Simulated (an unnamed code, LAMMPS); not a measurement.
## A frame of amorphous polycarbonate of ethylene (as short chains C26O24H38) from 300 K (176 atoms): where an added charge goes

Aim: add and remove one electron in a frame of amorphous polycarbonate of ethylene (as short chains C26O24H38) from 300 K (176 atoms), with atoms held and relaxed, and read trapping energy and localisation.

Method: Kohn-Sham DFT, PBE+D3(BJ), PAW (set soft_2), plane waves, in the unnamed code.

**1. Starting point**

The cell holds 176 atoms: 52 C, 48 O and 76 H. Its edges and angles: a = 11.729 Å, b = 11.729 Å, c = 11.729 Å, α = 90.0°, β = 90.0°, γ = 90.0°. 2 polycarbonate of ethylene chains of 8 units with methyl end groups placed at random, at 1.51 g/cm³; overlaps pushed apart, then 20 ps at 800 K with MMFF94 bonds, angles, torsions, charges and radii (Halgren, J. Comput. Chem. 17, 490 (1996)) in harmonic and 12-6 forms. Snapshot after 30 ps at 300 K and fixed volume.

What the set-up can't give: The network of contacts between molecules at the start is that of the classical potential that made the cell, and needn't be the one that DFT or experiment would give. Only the Γ point is sampled, in a cell whose shortest periodic width is 12 Å.

**2. Single point at the start**

The forces at the start show how far the geometry lies from a minimum of this functional.

The input, input.yaml:

```yaml
crystal:
  lattice:
    - [11.72878, 0.0, 0.0]
    - [0.0, 11.72878, 0.0]
    - [0.0, 0.0, 11.72878]
  atoms:
    - { symbol: C, position: [0.07123, 0.5037, 0.98396] }
    - { symbol: O, position: [0.02183, 0.56253, 0.07486] }
    - { symbol: C, position: [0.09548, 0.60435, 0.1605] }
    - { symbol: O, position: [0.19941, 0.59618, 0.15518] }
    - { symbol: O, position: [0.03446, 0.64972, 0.24912] }
    - { symbol: C, position: [0.10768, 0.72015, 0.31265] }
    - { symbol: C, position: [0.05697, 0.74273, 0.43041] }
    - { symbol: O, position: [0.05571, 0.63726, 0.48888] }
    - { symbol: C, position: [0.96827, 0.62154, 0.56703] }
    - { symbol: O, position: [0.8927, 0.6917, 0.58851] }
    - { symbol: O, position: [0.97801, 0.51483, 0.60498] }
    - { symbol: C, position: [0.89042, 0.47943, 0.68113] }
    - { symbol: C, position: [0.78706, 0.45931, 0.61817] }
    - { symbol: O, position: [0.74258, 0.34692, 0.6399] }
    - { symbol: C, position: [0.79398, 0.26459, 0.57869] }
    - { symbol: O, position: [0.88918, 0.27254, 0.53527] }
    - { symbol: O, position: [0.7231, 0.17153, 0.56271] }
    - { symbol: C, position: [0.76439, 0.09771, 0.47963] }
    - { symbol: C, position: [0.81866, 0.993, 0.52671] }
    - { symbol: O, position: [0.93367, 0.01443, 0.55631] }
    - { symbol: C, position: [0.94608, 0.06795, 0.65878] }
    - { symbol: O, position: [0.86471, 0.09015, 0.71993] }
    - { symbol: O, position: [0.05456, 0.06797, 0.68959] }
    - { symbol: C, position: [0.05957, 0.12463, 0.79715] }
    - { symbol: C, position: [0.18231, 0.14733, 0.82122] }
    - { symbol: O, position: [0.22843, 0.21146, 0.7224] }
    - { symbol: C, position: [0.22291, 0.32082, 0.74135] }
    - { symbol: O, position: [0.17882, 0.36855, 0.82156] }
    - { symbol: O, position: [0.27477, 0.37152, 0.6483] }
    - { symbol: C, position: [0.25228, 0.49079, 0.64427] }
    - { symbol: C, position: [0.35794, 0.55988, 0.66794] }
    - { symbol: O, position: [0.3598, 0.60852, 0.78276] }
    [... 138 atom lines left out ...]
    - { symbol: H, position: [0.17532, 0.38944, 0.20086] }
    - { symbol: H, position: [0.10336, 0.46293, 0.38955] }
    - { symbol: H, position: [0.10053, 0.32505, 0.435] }
    - { symbol: H, position: [0.99343, 0.42554, 0.22096] }
    - { symbol: H, position: [0.95618, 0.29181, 0.28108] }
    - { symbol: H, position: [0.91455, 0.42465, 0.346] }
kpoints:
  mp_grid: { grid: [1, 1, 1] }
hamiltonian:
  xc: pbe
  dispersion: d3bj
scf:
  occupations: { method: fermi_dirac, width: 0.05 }
output:
  forces: true
```

The run is started by

```bash
$ dft run input.yaml --threads 4 --pin off --max-ram 8192MiB --backend cpu --events-out ev --progress --plain --runs-dir out
```

Numbers of over 12 decimals in the logs are rounded to 6 here.

Log:

```text
[...]
Pseudopotentials: kind: paw
Pseudopotential: C, paw, valence charge 4, recommended cutoff 420 eV (normal), C.paw
Pseudopotential: O, paw, valence charge 6, recommended cutoff 420 eV (normal), O.paw
Pseudopotential: H, paw, valence charge 1, recommended cutoff 420 eV (normal), H.paw
[...]
Crystal: 176 atoms, lattice volume = 1613.461 Å³
Basis set: ecut = 420 eV, 31463 PW (Γ), exchange–correlation on 160×160×160 points (8 copies of the dense FFT grid, shifted against one another)
Bands: 462, of which v1, the nominal top of the filled ones, is band 286 counted from 1 (285 counted from 0)
Symmetry: 1 space group operations
Space group: P1 (ITA 1), of the structure as read, at distance tolerance 1.2e-4 Å
k-points: 1
[...]
Initial density: superposition of atomic densities (neutral atoms: chi_scale 0, normalization atom), corrected by the library's trained network
Initial wavefunctions: pseudopotential atomic-orbital guess
[...]
SCF iter   1: F=—  HF=-41474.169450 eV  |F-HF|=—  |Δ(HF+E_count)|=         —  Δρ=5.81e-3  dr2=6.86e-1  ethr=1.77e-3  ⟨swp⟩=6.0  Hψ=2058  notcnv=0  defer=18
preconditioner: auto → Resta (q_TF=auto, 2.295 Å⁻¹)  ε∞=2.6  [insulator: Δε(μ)=5.022 eV  Ē_g=17.464 eV  σ=0.050 eV  W_gap=1.00  n_scr=340 (ndim 8)  ℏωp=22.1 eV  f_vac=0.188  D(μ)=0.00/eV (n_scr^D=0)  ε∞_Penn≈2.6]
SCF iter   2: F=—  HF=-41474.028923 eV  |F-HF|=—  |Δ(HF+E_count)|=   1.41e-1  Δρ=2.94e-3  dr2=1.47e-1  ethr=1.20e-4  ⟨swp⟩=2.0  Hψ=613  notcnv=0  defer=170
SCF iter   3: F=—  HF=-41474.015631 eV  |F-HF|=—  |Δ(HF+E_count)|=   1.33e-2  Δρ=1.65e-3  dr2=4.79e-2  ethr=2.57e-5  ⟨swp⟩=3.0  Hψ=554  notcnv=0  defer=40
automatic band count: iteration 3 solves 332 bands in place of 462: the levels show a gap, and the empty bands left out lie too high to hold charge; the band table lists the bands solved (type scf.n_extra_bands for more)
SCF iter   4: F=—  HF=-41474.008383 eV  |F-HF|=—  |Δ(HF+E_count)|=   7.25e-3  Δρ=6.13e-4  dr2=6.71e-3  ethr=8.37e-6  ⟨swp⟩=3.0  Hψ=552  notcnv=0  defer=40
SCF iter   5: F=—  HF=-41474.007853 eV  |F-HF|=—  |Δ(HF+E_count)|=   5.30e-4  Δρ=2.09e-4  dr2=8.41e-4  ethr=1.17e-6  ⟨swp⟩=2.0  Hψ=544  notcnv=0  defer=40
[...]
SCF iter   9: F=—  HF=-41474.007823 eV  |F-HF|=—  |Δ(HF+E_count)|=   2.29e-7  Δρ=5.48e-6  dr2=4.15e-7  ethr=6.71e-10  ⟨swp⟩=2.0  Hψ=578  notcnv=0  defer=40
SCF iter  10: F=-41474.007824 eV  HF=-41474.007824 eV  |F-HF|=2.08e-8  |Δ(HF+E_count)|=   1.91e-7  Δρ=1.86e-6  dr2=5.30e-8  ethr=1.75e-11  ⟨swp⟩=4.0  Hψ=1147  notcnv=0
SCF 1 converged in 10 iterations: F = -41474.007824 eV  dr2 = 5.30e-8
[...]
SCF converged after 10 iterations
Free energy (F): -41474.007824 eV
Harris-Foulkes:  -41474.007824 eV  (|F-HF|=2.08e-8)
Internal energy: -41474.007824 eV  (E = F + TS)
E sigma→0 (E₀):  -41474.007824 eV
Fermi energy:    2.754503 eV
--- Per-component energies (eV) ---
[...]
Σ components = -41474.007824   (vs F -41474.007824, Δ=0.00e0)
--- Forces (eV/Å), atoms counted from 1 ---
  atom   1  C      1.57839679     1.24365666    -1.30690797
  atom   2  O      0.04512568     1.30519213     2.78532786
  atom   3  C      0.14612887    -1.31645496    -1.24942072
  atom   4  O     -1.33937991     0.40579554    -0.01589797
[...]
atom 176  H     -0.37873542     0.06698949     0.36675462
  max |Σ_I F_I| component: 1.45e-4 eV/Å
```

Wall time 19 s (4 threads of Intel Xeon Platinum 8488C (Sapphire Rapids), shared host); peak memory 2.3 GiB.

In the SCF lines HF is the Harris–Foulkes energy and dr2 the Hartree energy of the density residual, in eV; the loop may stop once dr2 is under the threshold and the program's other checks hold. Hψ counts applications of the Hamiltonian.

The r.m.s. force at the start is 0.94 eV/Å.

**3. Relaxation**

With the cell held, the atoms are moved downhill towards a nearby minimum.

The input, input.yaml:

```yaml
crystal:
  lattice:
    - [11.72878, 0.0, 0.0]
    - [0.0, 11.72878, 0.0]
    - [0.0, 0.0, 11.72878]
  atoms:
    [... the 176 atom lines of step 2 ...]
kpoints:
  mp_grid: { grid: [1, 1, 1] }
hamiltonian:
  xc: pbe
  dispersion: d3bj
scf:
  occupations: { method: fermi_dirac, width: 0.05 }
output:
  forces: true
relax:
  f_tol: 0.05
  max_steps: 120
```

Log:

```text
[...]
Crystal: 176 atoms, lattice volume = 1613.461 Å³
Basis set: ecut = 420 eV, 31463 PW (Γ), exchange–correlation on 160×160×160 points (8 copies of the dense FFT grid, shifted against one another)
Bands: 462, of which v1, the nominal top of the filled ones, is band 286 counted from 1 (285 counted from 0)
Symmetry: 1 space group operations
[...]
k-points: 1
[...]
SCF iter   1: F=—  HF=-41474.169450 eV  |F-HF|=—  |Δ(HF+E_count)|=         —  Δρ=5.81e-3  dr2=6.86e-1  ethr=1.77e-3  ⟨swp⟩=6.0  Hψ=2058  notcnv=0  defer=18
[...]
SCF iter   6: F=—  HF=-41474.007817 eV  |F-HF|=—  |Δ(HF+E_count)|=   1.18e-4  Δρ=1.16e-4  dr2=1.89e-4  ethr=1.47e-7  ⟨swp⟩=2.0  Hψ=576  notcnv=0  defer=170
SCF iter   7: F=-41474.007819 eV  HF=-41474.007815 eV  |F-HF|=4.53e-6  |Δ(HF+E_count)|=   2.16e-6  Δρ=3.36e-5  dr2=1.49e-5  ethr=1.09e-8  ⟨swp⟩=2.0  Hψ=1326  notcnv=0
SCF 1 converged in 7 iterations: F = -41474.007819 eV  dr2 = 1.49e-5
[...]
relax step   1: F+E_penalty+E_count = -41474.00781917 eV  Δ(F+E_penalty+E_count) = +0.000e0 eV  max|allowed force component| = 3.392e0 eV/Å  Δτ_max = 0.0000 Å  (7 SCF iters, dr2 threshold 6.25e-5 eV, accepted)
[...]
relax step   2: F+E_penalty+E_count = -41479.26268040 eV  Δ(F+E_penalty+E_count) = -5.255e0 eV  max|allowed force component| = 1.748e0 eV/Å  Δτ_max = 0.1946 Å  (7 SCF iters, dr2 threshold 1.00e-4 eV, accepted)
[...]
relax step   3: F+E_penalty+E_count = -41480.79235279 eV  Δ(F+E_penalty+E_count) = -1.530e0 eV  max|allowed force component| = 1.251e0 eV/Å  Δτ_max = 0.1928 Å  (7 SCF iters, dr2 threshold 1.00e-4 eV, accepted)
relax step   4: F+E_penalty+E_count = -41481.13028921 eV  Δ(F+E_penalty+E_count) = -3.379e-1 eV  max|allowed force component| = 6.893e-1 eV/Å  Δτ_max = 0.2000 Å  (6 SCF iters, dr2 threshold 1.00e-4 eV, accepted)
relax step   5: F+E_penalty+E_count = -41481.37123714 eV  Δ(F+E_penalty+E_count) = -2.409e-1 eV  max|allowed force component| = 2.965e-1 eV/Å  Δτ_max = 0.1903 Å  (7 SCF iters, dr2 threshold 1.00e-4 eV, accepted)
relax step   6: F+E_penalty+E_count = -41481.44454589 eV  Δ(F+E_penalty+E_count) = -7.331e-2 eV  max|allowed force component| = 1.992e-1 eV/Å  Δτ_max = 0.2000 Å  (7 SCF iters, dr2 threshold 1.63e-5 eV, accepted)
relax step   7: F+E_penalty+E_count = -41481.50027450 eV  Δ(F+E_penalty+E_count) = -5.573e-2 eV  max|allowed force component| = 1.199e-1 eV/Å  Δτ_max = 0.1011 Å  (7 SCF iters, dr2 threshold 7.35e-6 eV, accepted)
relax step   8: F+E_penalty+E_count = -41481.53721238 eV  Δ(F+E_penalty+E_count) = -3.694e-2 eV  max|allowed force component| = 1.025e-1 eV/Å  Δτ_max = 0.1151 Å  (7 SCF iters, dr2 threshold 5.21e-6 eV, accepted)
relax step   9: F+E_penalty+E_count = -41481.56026155 eV  Δ(F+E_penalty+E_count) = -2.305e-2 eV  max|allowed force component| = 1.374e-1 eV/Å  Δτ_max = 0.1057 Å  (8 SCF iters, dr2 threshold 3.80e-6 eV, accepted)
relax step  10: F+E_penalty+E_count = -41481.57613711 eV  Δ(F+E_penalty+E_count) = -1.588e-2 eV  max|allowed force component| = 1.462e-1 eV/Å  Δτ_max = 0.0879 Å  (7 SCF iters, dr2 threshold 1.38e-5 eV, accepted)
relax step  11: F+E_penalty+E_count = -41481.58804524 eV  Δ(F+E_penalty+E_count) = -1.191e-2 eV  max|allowed force component| = 1.447e-1 eV/Å  Δτ_max = 0.0435 Å  (6 SCF iters, dr2 threshold 2.14e-5 eV, accepted)
relax step  12: F+E_penalty+E_count = -41481.59704203 eV  Δ(F+E_penalty+E_count) = -8.997e-3 eV  max|allowed force component| = 1.051e-1 eV/Å  Δτ_max = 0.0487 Å  (6 SCF iters, dr2 threshold 2.05e-5 eV, accepted)
relax step  13: F+E_penalty+E_count = -41481.60263363 eV  Δ(F+E_penalty+E_count) = -5.592e-3 eV  max|allowed force component| = 7.948e-2 eV/Å  Δτ_max = 0.0556 Å  (7 SCF iters, dr2 threshold 5.83e-6 eV, accepted)
relax step  14: F+E_penalty+E_count = -41481.60725651 eV  Δ(F+E_penalty+E_count) = -4.623e-3 eV  max|allowed force component| = 5.196e-2 eV/Å  Δτ_max = 0.0517 Å  (7 SCF iters, dr2 threshold 3.33e-6 eV, accepted)
relax step  15: F+E_penalty+E_count = -41481.61085261 eV  Δ(F+E_penalty+E_count) = -3.596e-3 eV  max|allowed force component| = 7.052e-2 eV/Å  Δτ_max = 0.0592 Å  (9 SCF iters, accepted)
relax step  16: F+E_penalty+E_count = -41481.61330311 eV  Δ(F+E_penalty+E_count) = -2.450e-3 eV  max|allowed force component| = 6.334e-2 eV/Å  Δτ_max = 0.0469 Å  (9 SCF iters, accepted)
relax step  17: F+E_penalty+E_count = -41481.61568559 eV  Δ(F+E_penalty+E_count) = -2.382e-3 eV  max|allowed force component| = 6.860e-2 eV/Å  Δτ_max = 0.0531 Å  (7 SCF iters, dr2 threshold 3.24e-6 eV, accepted)
relax step  18: F+E_penalty+E_count = -41481.61725934 eV  Δ(F+E_penalty+E_count) = -1.574e-3 eV  max|allowed force component| = 8.227e-2 eV/Å  Δτ_max = 0.0481 Å  (7 SCF iters, dr2 threshold 3.80e-6 eV, accepted)
relax step  19: F+E_penalty+E_count = -41481.61837251 eV  Δ(F+E_penalty+E_count) = -1.113e-3 eV  max|allowed force component| = 6.185e-2 eV/Å  Δτ_max = 0.0243 Å  (5 SCF iters, dr2 threshold 6.77e-6 eV, accepted)
[...]
relax step  20: F+E_penalty+E_count = -41481.61907580 eV  Δ(F+E_penalty+E_count) = -7.033e-4 eV  max|allowed force component| = 2.094e-2 eV/Å  Δτ_max = 0.0134 Å  (7 SCF iters, accepted)
SCF converged after 7 iterations
Free energy (F): -41481.619076 eV
[...]
Internal energy: -41481.619076 eV  (E = F + TS)
E sigma→0 (E₀):  -41481.619076 eV
Fermi energy:    2.896832 eV
[...]
Σ components = -41481.619076   (vs F -41481.619076, Δ=0.00e0)
--- Forces (eV/Å), atoms counted from 1 ---
  atom   1  C     -0.00126426    -0.00769537    -0.00802385
  atom   2  O      0.00246138     0.00523388    -0.00047515
  atom   3  C     -0.01697558    -0.01956251     0.01837620
  atom   4  O      0.00549633     0.00426288    -0.00599949
[...]
atom 176  H      0.00863993    -0.00171321    -0.00937229
  max |Σ_I F_I| component: 9.64e-5 eV/Å
--- Relaxed structure (20 steps of the walk, 20 accepted, 0 SCFs on fresh bases) ---
  F+E_penalty+E_count = -41481.61907580 eV   max|allowed force component| = 2.094e-2 eV/Å
  atoms:
    - { symbol: C, position: [0.081562, 0.522360, 0.983342] }
    - { symbol: O, position: [0.034851, 0.597304, 0.070276] }
    - { symbol: C, position: [0.109477, 0.636828, 0.147953] }
    - { symbol: O, position: [0.211899, 0.623047, 0.147289] }
[...]
- { symbol: H, position: [0.906489, 0.428433, 0.358487] }
```

Run time: 4.4 min. Hardware: 4 threads; peak memory 2.3 GiB; 16 min of CPU time.

The relaxation converged after 20 steps, 7.61 eV below its start, with a largest force component of 0.021 eV/Å.

[end of part 1 of 4]

[Logs are printed without paths, hosts, clocks, repeated set-up lines and the standing remarks that a program may print on its own settings, such as how far it seeks lower states.]

[Hosts, paths, dates, database ids (printed as entryN), source tags and the programs' standing remarks are cut or masked in the printed files.]

[The MMFF94 radii named for the starting cell were scaled by 0.96; in molecules described by MMFF94, hydrogen bound to N, O or S took a small fixed 12-6 site in their place.]
